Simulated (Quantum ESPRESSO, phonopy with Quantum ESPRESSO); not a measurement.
**GaAs (F-43m): a volume series of phonon spectra**

Aim: how the vibrations of GaAs shift with volume, and the expansion that follows.

What experiment has found for this phase:
- volume expansion coefficient 16.2 1e-6/K, heat capacity C_P per formula unit 46.8 J/mol/K and bulk modulus 74.8 GPa near room temperature (given in “High-Throughput Prediction of Finite-Temperature Properties using the Quasi-Harmonic Approximation”, 2016, arXiv:1603.06924)

Program: Quantum ESPRESSO 7.5. Level of theory: DFT LDA, scalar-relativistic, plane waves, GBRV ultrasoft pseudopotentials. Results are calculated unless marked as measured.

Report form: the programs' logs are mostly left out.

## Step 1: Starting point

It takes space group F-43m (No. 216, cubic). The conventional cell has a = 5.654 Å, b = 5.654 Å, c = 5.654 Å, α = 90.00°, β = 90.00°, γ = 90.00°. Nearest to Ga lie 4 As at 2.45 Å. Nearest to As lie 4 Ga at 2.45 Å. Farther neighbours are not listed.

## Step 2: Probe on a coarse mesh

Before spending time, one coarse run tells the gap and the pressure of the starting cell.

Input file probe.in:

```
&CONTROL
  calculation = 'scf'
  prefix      = 'x'
  outdir      = './tmp'
  pseudo_dir  = './pseudo'
  tprnfor     = .true.
  tstress     = .true.
  verbosity   = 'high'
/
&SYSTEM
  ibrav       = 0
  nat         = 2
  ntyp        = 2
  ecutwfc     = 45.0
  ecutrho     = 270.0
  occupations = 'smearing'
  smearing    = 'gaussian'
  degauss     = 0.01
/
&ELECTRONS
  conv_thr         = 1.0d-07
  mixing_beta      = 0.7
  electron_maxstep = 100
/
ATOMIC_SPECIES
 Ga     69.7230  Ga.upf
 As     74.9216  As.upf
CELL_PARAMETERS angstrom
     0.000000000    2.826850000    2.826850000
     2.826850000    0.000000000    2.826850000
     2.826850000    2.826850000    0.000000000
ATOMIC_POSITIONS crystal
 Ga     0.000000000   0.000000000   0.000000000
 As     0.250000000   0.250000000   0.250000000
K_POINTS automatic
 6 6 6 0 0 0
```

Run with:

```console
OMP_NUM_THREADS=1 mpirun -n 8 pw.x -nk 8 -in probe.in > probe.out
```

Wall time 2.3 s (8 MPI ranks of Arm Neoverse V2, shared host).

Numbers from this step:

| Quantity | Value |
| --- | --- |
| volume per atom | 22.59 Å³ |
| pressure | -2.409 GPa |
| gap on the k-mesh | 0.2850 eV |

The start is under -2.4 GPa at this level and looks like an insulator or semiconductor on this mesh.

## Step 3: Finding the static equilibrium

The vibrations must be taken about the equilibrium of this functional, not about the starting cell, so the structure is relaxed.

Input file relax.in:

```
&CONTROL
  calculation   = 'vc-relax'
  prefix        = 'x'
  outdir        = './tmp'
  pseudo_dir    = './pseudo'
  tprnfor       = .true.
  tstress       = .true.
  forc_conv_thr = 2.0d-05
  etot_conv_thr = 1.0d-07
  nstep         = 40
/
&SYSTEM
  ibrav       = 0
  nat         = 2
  ntyp        = 2
  ecutwfc     = 45.0
  ecutrho     = 270.0
  occupations = 'smearing'
  smearing    = 'gaussian'
  degauss     = 0.002
/
&ELECTRONS
  conv_thr         = 1.0d-11
  mixing_beta      = 0.7
  electron_maxstep = 100
/
&IONS
/
&CELL
  press_conv_thr = 0.1
/
ATOMIC_SPECIES
 Ga     69.7230  Ga.upf
 As     74.9216  As.upf
CELL_PARAMETERS angstrom
     0.000000000    2.826850000    2.826850000
     2.826850000    0.000000000    2.826850000
     2.826850000    2.826850000    0.000000000
ATOMIC_POSITIONS crystal
 Ga     0.000000000   0.000000000   0.000000000
 As     0.250000000   0.250000000   0.250000000
K_POINTS automatic
 12 12 12 0 0 0
```

Run with:

```console
OMP_NUM_THREADS=1 mpirun -n 8 pw.x -nk 8 -in relax.in > relax.out
```

Wall time 24 s (8 MPI ranks); 3.2 min of CPU time.

Step by step:

| step | energy less that of the first step (eV) | largest force (eV/Å) | volume (Å³) |
| --- | --- | --- | --- |
| 1 | 0.0000 | 0.0000 | 45.18 |
| 2 | -0.0044 | 0.0000 | 44.74 |
| 3 | -0.0071 | 0.0000 | 44.07 |
| 4 | -0.0072 | 0.0000 | 43.99 |
| 5 | -0.0072 | 0.0000 | 43.99 |
| 6 | -0.0042 | 0.0000 | 43.99 |

| conventional cell, symmetrised | before | after | change |
| --- | --- | --- | --- |
| a (Å) | 5.654 | 5.604 | -0.9 % |
| b (Å) | 5.654 | 5.604 | -0.9 % |
| c (Å) | 5.654 | 5.604 | -0.9 % |
| volume (Å³/atom) | 22.59 | 22.00 | -2.6 % |

The relaxed structure:

```
CELL_PARAMETERS angstrom
0.00000 2.80183 2.80183
2.80183 0.00000 2.80183
2.80183 2.80183 0.00000
ATOMIC_POSITIONS crystal
Ga 0.00000 0.00000 0.00000
As 0.25000 0.25000 0.25000
```

Numbers from this step:

| Quantity | Value |
| --- | --- |
| volume per atom | 22.00 Å³ |
| pressure | -0.037 GPa |
| gap on the k-mesh | 0.4904 eV |

After the last step pw.x solved the final cell once more on a basis chosen for it, which moves the energy without moving the atoms.

## Step 4: Self-consistent run

A tight ground state at this cell gives the energy and pressure of this member.

Input file scf.in:

```
&CONTROL
  calculation = 'scf'
  prefix      = 'x'
  outdir      = './tmp'
  pseudo_dir  = './pseudo'
  tprnfor     = .true.
  tstress     = .true.
/
&SYSTEM
  ibrav       = 0
  nat         = 2
  ntyp        = 2
  ecutwfc     = 45.0
  ecutrho     = 270.0
  occupations = 'smearing'
  smearing    = 'gaussian'
  degauss     = 0.002
/
&ELECTRONS
  conv_thr         = 1.0d-12
  mixing_beta      = 0.7
  electron_maxstep = 100
/
ATOMIC_SPECIES
 Ga     69.7230  Ga.upf
 As     74.9216  As.upf
CELL_PARAMETERS angstrom
     0.000000000    2.801829533    2.801829533
     2.801829533    0.000000000    2.801829533
     2.801829533    2.801829533    0.000000000
ATOMIC_POSITIONS crystal
 Ga     0.000000000   0.000000000   0.000000000
 As     0.250000000   0.250000000   0.250000000
K_POINTS automatic
 12 12 12 0 0 0
```

Run with:

```console
OMP_NUM_THREADS=1 mpirun -n 8 pw.x -nk 8 -in scf.in > scf.out
```

The job ended after 5.2 s (8 MPI ranks).

On a basis chosen for the relaxed cell the pressure is -0.037 GPa, small enough for phonons.

## Step 5: A displaced supercell, k-mesh 4×4×4

One atom (for the harmonic constants) or a pair of atoms (for the cubic ones) is moved by a few hundredths of an ångström; the forces on all atoms give a column of force constants. The threshold is tight because the forces are small.

System of this step: GaAs. Symmetry: Cm, No. 8, monoclinic system. Conventional cell: a = 13.726 Å, b = 7.925 Å, c = 7.925 Å, α = 90.00°, β = 125.26°, γ = 90.00°. Nearest to Ga lie 4 As at 2.41 to 2.44 Å. Nearest to Ga lie 4 As at 2.43 Å. Ga has 4 As at 2.43 Å nearest. Nearest to Ga lie 4 As at 2.43 Å. Farther neighbours are not listed.

Input file disp-00001.in:

```
&CONTROL
  calculation = 'scf'
  prefix      = 'x'
  outdir      = './tmp'
  pseudo_dir  = './pseudo'
  tprnfor     = .true.
  disk_io     = 'none'
/
&SYSTEM
  ibrav       = 0
  nat         = 16
  ntyp        = 2
  ecutwfc     = 45.0
  ecutrho     = 270.0
  occupations = 'smearing'
  smearing    = 'gaussian'
  degauss     = 0.002
/
&ELECTRONS
  conv_thr         = 1.0d-11
  mixing_beta      = 0.7
  electron_maxstep = 100
/
ATOMIC_SPECIES
 Ga     69.7230  Ga.upf
 As     74.9216  As.upf
CELL_PARAMETERS angstrom
     0.000000000    5.603659066    5.603659066
     5.603659066    0.000000000    5.603659066
     5.603659066    5.603659066    0.000000000
ATOMIC_POSITIONS crystal
 Ga     0.002523732   0.000000000   0.000000000
 Ga     0.500000000   0.000000000   0.000000000
 Ga     0.000000000   0.500000000   0.000000000
 Ga     0.500000000   0.500000000   0.000000000
 Ga     0.000000000   0.000000000   0.500000000
 Ga     0.500000000   0.000000000   0.500000000
 Ga     0.000000000   0.500000000   0.500000000
 Ga     0.500000000   0.500000000   0.500000000
 As     0.125000000   0.125000000   0.125000000
 As     0.625000000   0.125000000   0.125000000
 As     0.125000000   0.625000000   0.125000000
 As     0.625000000   0.625000000   0.125000000
 As     0.125000000   0.125000000   0.625000000
 As     0.625000000   0.125000000   0.625000000
 As     0.125000000   0.625000000   0.625000000
 As     0.625000000   0.625000000   0.625000000
K_POINTS automatic
 4 4 4 0 0 0
```

Run with:

```console
OMP_NUM_THREADS=1 mpirun -n 4 pw.x -nk 4 -in disp-00001.in > disp-00001.out
```

It took 6.2 min on 4 MPI ranks.

Numbers from this step:

| Item | Value |
| --- | --- |
| gap on the k-mesh | 0.4810 eV |

Force by atom:

| atom | x (eV/Å) | y (eV/Å) | z (eV/Å) | size |
| --- | --- | --- | --- | --- |
| Ga1 | -0.005 | -0.145 | -0.145 | 0.206 |
| Ga2 | 0.000 | 0.017 | 0.017 | 0.024 |
| Ga3 | 0.008 | -0.014 | 0.008 | 0.018 |
| Ga4 | -0.009 | 0.008 | -0.014 | 0.018 |
| Ga5 | 0.008 | 0.008 | -0.014 | 0.018 |
| Ga6 | -0.009 | -0.014 | 0.008 | 0.018 |
| Ga7 | 0.000 | 0.000 | 0.000 | 0.000 |
| Ga8 | 0.000 | 0.002 | 0.002 | 0.003 |
| As9 | 0.056 | 0.064 | 0.064 | 0.106 |
| As10 | -0.051 | 0.061 | 0.061 | 0.100 |
| As11 | 0.000 | 0.009 | 0.010 | 0.013 |
| As12 | 0.000 | -0.003 | -0.003 | 0.004 |
| As13 | 0.000 | 0.010 | 0.009 | 0.013 |
| As14 | 0.000 | -0.003 | -0.003 | 0.004 |
| As15 | -0.003 | 0.000 | 0.000 | 0.003 |
| As16 | 0.003 | 0.000 | 0.000 | 0.003 |

At this level the gap is 0.48 eV on the k-mesh of the self-consistent run, which can miss the band edges.

## Step 6: A displaced supercell, k-mesh 4×4×4 (run 2)

disp-00002.in, as its differences from disp-00001.in of step 5:

```diff
@@ -31,3 +31,3 @@
 ATOMIC_POSITIONS crystal
- Ga     0.002523732   0.000000000   0.000000000
+ Ga     0.000000000   0.000000000   0.000000000
  Ga     0.500000000   0.000000000   0.000000000
@@ -39,3 +39,3 @@
  Ga     0.500000000   0.500000000   0.500000000
- As     0.125000000   0.125000000   0.125000000
+ As     0.127523732   0.125000000   0.125000000
  As     0.625000000   0.125000000   0.125000000
```

Run with:

```console
OMP_NUM_THREADS=1 mpirun -n 4 pw.x -nk 4 -in disp-00002.in > disp-00002.out
```

Elapsed: 6.3 min, on 4 MPI ranks.

## Step 7: Lattice dynamics at this volume, k-mesh 8×8×8, supercell k mesh 4×4×4

This step: DFT LDA, scalar-relativistic, plane waves, GBRV ultrasoft pseudopotentials (phonopy with Quantum ESPRESSO 4.10.0 / 7.5).

Run time: 6.3 min. Hardware: 8 threads.

This step gave:

| Quantity | Value |
| --- | --- |
| point group | -43m |
| highest frequency | 271.3 cm⁻¹ |
| Debye temperature from the second moment | 374 K |
| lowest frequency on the path | 0 cm⁻¹ |
| zero-point energy | 0.06792 eV/cell |
| Γ frequencies | 0, 0, 0, 271.2, 271.2, 271.2 cm⁻¹ (negative: imaginary) |

Phonopy, no LO-TO term. The phonon branches at the labelled points (cm⁻¹):

| point | branch 1 | branch 2 | branch 3 | branch 4 | branch 5 | branch 6 |
| --- | --- | --- | --- | --- | --- | --- |
| Γ | 0 | 0 | 0 | 271 | 271 | 271 |
| halfway | 53 | 53 | 136 | 264 | 264 | 268 |
| X | 74 | 74 | 222 | 238 | 256 | 256 |
| halfway | 73 | 91 | 218 | 230 | 256 | 261 |
| U | 70 | 118 | 207 | 222 | 258 | 267 |
| jump to K | 70 | 118 | 207 | 222 | 258 | 267 |
| halfway | 44 | 78 | 138 | 260 | 266 | 268 |
| Γ | 0 | 0 | 0 | 271 | 271 | 271 |
| halfway | 40 | 40 | 126 | 266 | 268 | 268 |
| L | 58 | 58 | 206 | 239 | 264 | 264 |
| halfway | 68 | 106 | 198 | 230 | 262 | 267 |
| W | 94 | 114 | 211 | 211 | 260 | 266 |
| halfway | 84 | 94 | 216 | 224 | 258 | 262 |
| X | 74 | 74 | 222 | 238 | 256 | 256 |

Harmonic. Thermo, by row:

| T (K) | F_vib (meV/atom) | S (J/mol-atom/K) | C_V (J/mol-atom/K) |
| --- | --- | --- | --- |
| 0 | 33.96 | 0 | 0 |
| 50 | 33.21 | 4.279 | 6.96 |
| 100 | 29.13 | 11.53 | 14.47 |
| 150 | 21.35 | 18.33 | 18.91 |
| 200 | 10.31 | 24.12 | 21.18 |
| 250 | -3.49 | 28.99 | 22.4 |
| 300 | -19.62 | 33.14 | 23.13 |
| 350 | -37.75 | 36.75 | 23.59 |
| 400 | -57.63 | 39.92 | 23.89 |
| 450 | -79.06 | 42.74 | 24.1 |
| 500 | -101.9 | 45.29 | 24.26 |
| 550 | -126 | 47.61 | 24.38 |
| 600 | -151.2 | 49.73 | 24.46 |
| 650 | -177.5 | 51.7 | 24.53 |
| 700 | -204.7 | 53.52 | 24.59 |
| 750 | -232.9 | 55.21 | 24.63 |
| 800 | -261.9 | 56.8 | 24.67 |
| 850 | -291.8 | 58.3 | 24.7 |
| 900 | -322.4 | 59.71 | 24.73 |
| 950 | -353.6 | 61.05 | 24.75 |
| 1000 | -385.6 | 62.32 | 24.77 |

The modes has structure finer than the step of the table below, so its rows give means over 10 cm⁻¹, whole bins alone (the curve runs from -10 to 289 cm⁻¹). Peaks (cm⁻¹: height): As 59.7: 0.0203, 266.8: 0.105; Ga 69.1: 0.0227, 266.8: 0.108.

Phonopy on the run's constants, 17x17x17 mesh, Gaussian sigma 2.1 cm⁻¹. Modes against wavenumber; means over each step; values in 1/cm⁻¹/cell:

| wavenumber (cm⁻¹) | As | Ga |
| --- | --- | --- |
| 0 | 3.3e-5 | 3.1e-5 |
| 10 | 3.1e-4 | 2.9e-4 |
| 20 | 0.00115 | 0.00109 |
| 30 | 0.00272 | 0.00261 |
| 40 | 0.00497 | 0.00488 |
| 50 | 0.00975 | 0.00988 |
| 60 | 0.0191 | 0.0202 |
| 70 | 0.0190 | 0.0215 |
| 80 | 0.0119 | 0.0137 |
| 90 | 0.00847 | 0.00943 |
| 100 | 0.00813 | 0.00856 |
| 110 | 0.00850 | 0.00869 |
| 120 | 0.00715 | 0.00715 |
| 130 | 0.00200 | 0.00187 |
| 140 | 0.00202 | 0.00184 |
| 150 | 0.00273 | 0.00249 |
| 160 | 0.00346 | 0.00314 |
| 170 | 0.00453 | 0.00412 |
| 180 | 0.00625 | 0.00575 |
| 190 | 0.00986 | 0.00926 |
| 200 | 0.0118 | 0.0105 |
| 210 | 0.00513 | 0.00276 |
| 220 | 0.00605 | 0.00551 |
| 230 | 0.0105 | 0.0119 |
| 240 | 0.0103 | 0.0115 |
| 250 | 0.0101 | 0.0104 |
| 260 | 0.0618 | 0.0574 |
| 270 | 0.0522 | 0.0536 |
| 280 | 1.7e-4 | 1.8e-4 |

No LO-TO term. Modes at Γ, with each element's share of the kinetic energy:

| mode | frequency (cm⁻¹) | symmetry | Ga % | As % |
| --- | --- | --- | --- | --- |
| 1 | 0.0 | T2 | 48 | 52 |
| 2 | 0.0 | T2 | 48 | 52 |
| 3 | 0.0 | T2 | 48 | 52 |
| 4 | 271.2 | T2 | 52 | 48 |
| 5 | 271.2 | T2 | 52 | 48 |
| 6 | 271.2 | T2 | 52 | 48 |

Displacements in mode 6 (271.2 cm⁻¹), the largest set to 1:
```
Ga1  0.00  1.00  0.75
As2  0.00 -0.93 -0.70
```

No mode is imaginary beyond numerical noise along the path.

The time given is that of the 2 pw.x runs on displaced cells behind this step, not all of which are shown.

## Step 8: Self-consistent run, V/V0 1.015

This step: DFT LDA, scalar-relativistic, plane waves, GBRV ultrasoft pseudopotentials (Quantum ESPRESSO 7.5).

System of this step: GaAs. It takes space group F-43m (No. 216, cubic). The conventional cell has a = 5.632 Å, b = 5.632 Å, c = 5.632 Å, α = 90.00°, β = 90.00°, γ = 90.00°. Nearest to Ga lie 4 As at 2.44 Å. As has 4 Ga at 2.44 Å nearest. Farther neighbours are not listed.

Edit scf.in of step 4 so:

```diff
@@ -27,5 +27,5 @@
 CELL_PARAMETERS angstrom
-     0.000000000    2.801829533    2.801829533
-     2.801829533    0.000000000    2.801829533
-     2.801829533    2.801829533    0.000000000
+     0.000000000    2.815769213    2.815769213
+     2.815769213    0.000000000    2.815769213
+     2.815769213    2.815769213    0.000000000
 ATOMIC_POSITIONS crystal
```

Run with:

```console
OMP_NUM_THREADS=1 mpirun -n 8 pw.x -nk 8 -in scf.in > scf.out
```

Wall time 7.9 s (8 MPI ranks).

At this level the gap is 0.38 eV on the k-mesh of the self-consistent run, which can miss the band edges.

## Step 9: Forces on a displaced cell, k-mesh 4×4×4

System of this step: GaAs. The structure is monoclinic, space group Cm (No. 8). Conventional cell: a = 13.794 Å, b = 7.964 Å, c = 7.964 Å, α = 90.00°, β = 125.26°, γ = 90.00°. Nearest to Ga lie 4 As at 2.42 to 2.45 Å. Nearest to Ga lie 4 As at 2.44 Å. Ga has 4 As at 2.44 Å nearest. Nearest to Ga lie 4 As at 2.44 Å. Farther neighbours are not listed.

Edit disp-00001.in of step 5 so:

```diff
@@ -27,7 +27,7 @@
 CELL_PARAMETERS angstrom
-     0.000000000    5.603659066    5.603659066
-     5.603659066    0.000000000    5.603659066
-     5.603659066    5.603659066    0.000000000
+     0.000000000    5.631538426    5.631538426
+     5.631538426    0.000000000    5.631538426
+     5.631538426    5.631538426    0.000000000
 ATOMIC_POSITIONS crystal
- Ga     0.002523732   0.000000000   0.000000000
+ Ga     0.002511238   0.000000000   0.000000000
  Ga     0.500000000   0.000000000   0.000000000
```

Run with:

```console
OMP_NUM_THREADS=1 mpirun -n 4 pw.x -nk 4 -in disp-00001.in > disp-00001.out
```

Run time: 7.9 min. Hardware: 4 MPI ranks; 32 min of CPU time.

## Step 10: Lattice dynamics at this volume, k-mesh 8×8×8, supercell k mesh 4×4×4 (run 2)

This step: DFT LDA, scalar-relativistic, plane waves, GBRV ultrasoft pseudopotentials (phonopy with Quantum ESPRESSO 4.10.0 / 7.5).

Elapsed: 8 min, on 8 threads.

Phonopy, no LO-TO term. Phonon branches along the path, in cm⁻¹:

| point | branch 1 | branch 2 | branch 3 | branch 4 | branch 5 | branch 6 |
| --- | --- | --- | --- | --- | --- | --- |
| Γ | 0 | 0 | 0 | 266 | 266 | 266 |
| halfway | 54 | 54 | 133 | 259 | 259 | 263 |
| X | 76 | 76 | 218 | 234 | 249 | 249 |
| halfway | 74 | 92 | 214 | 226 | 250 | 255 |
| U | 71 | 119 | 203 | 218 | 252 | 260 |
| jump to K | 71 | 119 | 203 | 218 | 252 | 260 |
| halfway | 45 | 78 | 136 | 255 | 261 | 262 |
| Γ | 0 | 0 | 0 | 266 | 266 | 266 |
| halfway | 41 | 41 | 124 | 261 | 262 | 262 |
| L | 59 | 59 | 205 | 233 | 258 | 258 |
| halfway | 69 | 106 | 195 | 225 | 256 | 261 |
| W | 95 | 115 | 207 | 207 | 254 | 260 |
| halfway | 85 | 95 | 212 | 220 | 252 | 256 |
| X | 76 | 76 | 218 | 234 | 249 | 249 |

No mode is imaginary beyond numerical noise along the path. The highest zone-centre mode (no LO–TO term) moved by -1.8 % for a volume change of +1.5 %.

The time given is that of the 2 pw.x runs on displaced cells behind this step, not all of which are shown.

## Step 11: Ground state at this cell, V/V0 0.985

This step: DFT LDA, scalar-relativistic, plane waves, GBRV ultrasoft pseudopotentials (Quantum ESPRESSO 7.5).

System of this step: GaAs. Symmetry: F-43m, No. 216, cubic system. Conventional cell: a = 5.575 Å, b = 5.575 Å, c = 5.575 Å, α = 90.00°, β = 90.00°, γ = 90.00°. Nearest to Ga lie 4 As at 2.41 Å. As has 4 Ga at 2.41 Å nearest. Farther neighbours are not listed.

Edit scf.in of step 8 so:

```diff
@@ -27,5 +27,5 @@
 CELL_PARAMETERS angstrom
-     0.000000000    2.815769213    2.815769213
-     2.815769213    0.000000000    2.815769213
-     2.815769213    2.815769213    0.000000000
+     0.000000000    2.787749750    2.787749750
+     2.787749750    0.000000000    2.787749750
+     2.787749750    2.787749750    0.000000000
 ATOMIC_POSITIONS crystal
```

Run with:

```console
OMP_NUM_THREADS=1 mpirun -n 8 pw.x -nk 8 -in scf.in > scf.out
```

Wall time 5 s (8 MPI ranks).

The run ends at a pressure of 1.15 GPa.

## Step 12: Forces on a displaced cell, k-mesh 3×3×3

System of this step: GaAs. The structure is monoclinic, space group Cm (No. 8). Conventional cell: a = 13.657 Å, b = 7.885 Å, c = 7.885 Å, α = 90.00°, β = 125.26°, γ = 90.00°. Nearest to Ga lie 4 As at 2.40 to 2.43 Å. Nearest to Ga lie 4 As at 2.41 Å. Ga has 4 As at 2.41 Å nearest. Nearest to Ga lie 4 As at 2.41 Å. Farther neighbours are not listed.

Edit disp-00001.in of step 9 so:

```diff
@@ -27,7 +27,7 @@
 CELL_PARAMETERS angstrom
-     0.000000000    5.631538426    5.631538426
-     5.631538426    0.000000000    5.631538426
-     5.631538426    5.631538426    0.000000000
+     0.000000000    5.575499500    5.575499500
+     5.575499500    0.000000000    5.575499500
+     5.575499500    5.575499500    0.000000000
 ATOMIC_POSITIONS crystal
- Ga     0.002511238   0.000000000   0.000000000
+ Ga     0.002536479   0.000000000   0.000000000
  Ga     0.500000000   0.000000000   0.000000000
@@ -48,2 +48,2 @@
 K_POINTS automatic
- 4 4 4 0 0 0
+ 3 3 3 0 0 0
```

Run with:

```console
OMP_NUM_THREADS=1 mpirun -n 4 pw.x -nk 4 -in disp-00001.in > disp-00001.out
```

The job ended after 3 min (4 MPI ranks; 12 min of CPU time).

## Step 13: Lattice dynamics at this volume, k-mesh 6×6×6, supercell k mesh 3×3×3

This step: DFT LDA, scalar-relativistic, plane waves, GBRV ultrasoft pseudopotentials (phonopy with Quantum ESPRESSO 4.10.0 / 7.5).

Wall time 3 min (8 threads); 24 min of CPU time.

Phonopy, no LO-TO term. The phonon branches at the labelled points (cm⁻¹):

| point | branch 1 | branch 2 | branch 3 | branch 4 | branch 5 | branch 6 |
| --- | --- | --- | --- | --- | --- | --- |
| Γ | 0 | 0 | 0 | 277 | 277 | 277 |
| halfway | 52 | 52 | 138 | 270 | 270 | 273 |
| X | 72 | 72 | 226 | 242 | 262 | 262 |
| halfway | 71 | 90 | 222 | 234 | 262 | 267 |
| U | 68 | 118 | 210 | 226 | 264 | 273 |
| jump to K | 68 | 118 | 210 | 226 | 264 | 273 |
| halfway | 42 | 78 | 140 | 265 | 272 | 274 |
| Γ | 0 | 0 | 0 | 277 | 277 | 277 |
| halfway | 39 | 39 | 128 | 271 | 273 | 273 |
| L | 56 | 56 | 209 | 245 | 270 | 270 |
| halfway | 66 | 105 | 200 | 235 | 267 | 273 |
| W | 93 | 113 | 214 | 215 | 266 | 272 |
| halfway | 83 | 93 | 220 | 228 | 264 | 268 |
| X | 72 | 72 | 226 | 242 | 262 | 262 |

No mode is imaginary beyond numerical noise along the path. The highest zone-centre mode (no LO–TO term) moved by +2.0 % for a volume change of -1.5 %.

The time given is that of the 2 pw.x runs on displaced cells behind this step, not all of which are shown.

## Step 14: Self-consistent run, V/V0 1.03

This step: DFT LDA, scalar-relativistic, plane waves, GBRV ultrasoft pseudopotentials (Quantum ESPRESSO 7.5).

System of this step: GaAs. It takes space group F-43m (No. 216, cubic). Conventional cell: a = 5.659 Å, b = 5.659 Å, c = 5.659 Å, α = 90.00°, β = 90.00°, γ = 90.00°. Ga has 4 As at 2.45 Å nearest. Nearest to As lie 4 Ga at 2.45 Å. Farther neighbours are not listed.

Edit scf.in of step 11 so:

```diff
@@ -27,5 +27,5 @@
 CELL_PARAMETERS angstrom
-     0.000000000    2.787749750    2.787749750
-     2.787749750    0.000000000    2.787749750
-     2.787749750    2.787749750    0.000000000
+     0.000000000    2.829572224    2.829572224
+     2.829572224    0.000000000    2.829572224
+     2.829572224    2.829572224    0.000000000
 ATOMIC_POSITIONS crystal
```

Run with:

```console
OMP_NUM_THREADS=1 mpirun -n 8 pw.x -nk 8 -in scf.in > scf.out
```

Wall time 7.5 s (8 MPI ranks).

The run ends at a pressure of -2.12 GPa.

(Continued in part 2 of 2.)

[Logs are printed without paths, hosts, clocks, repeated set-up lines and the standing remarks that a program may print on its own settings, such as how far it seeks lower states.]

[Hosts, paths, dates, database ids (printed as entryN), source tags and the programs' standing remarks are cut or masked in the printed files.]

[A step with changed settings may run another functional than the one named; its input shows which.]

[Pressures of single members of a volume series are the stress at the run's cutoff; with an incomplete basis they can lie off −dE/dV of the same runs, and they are not shown converged.]
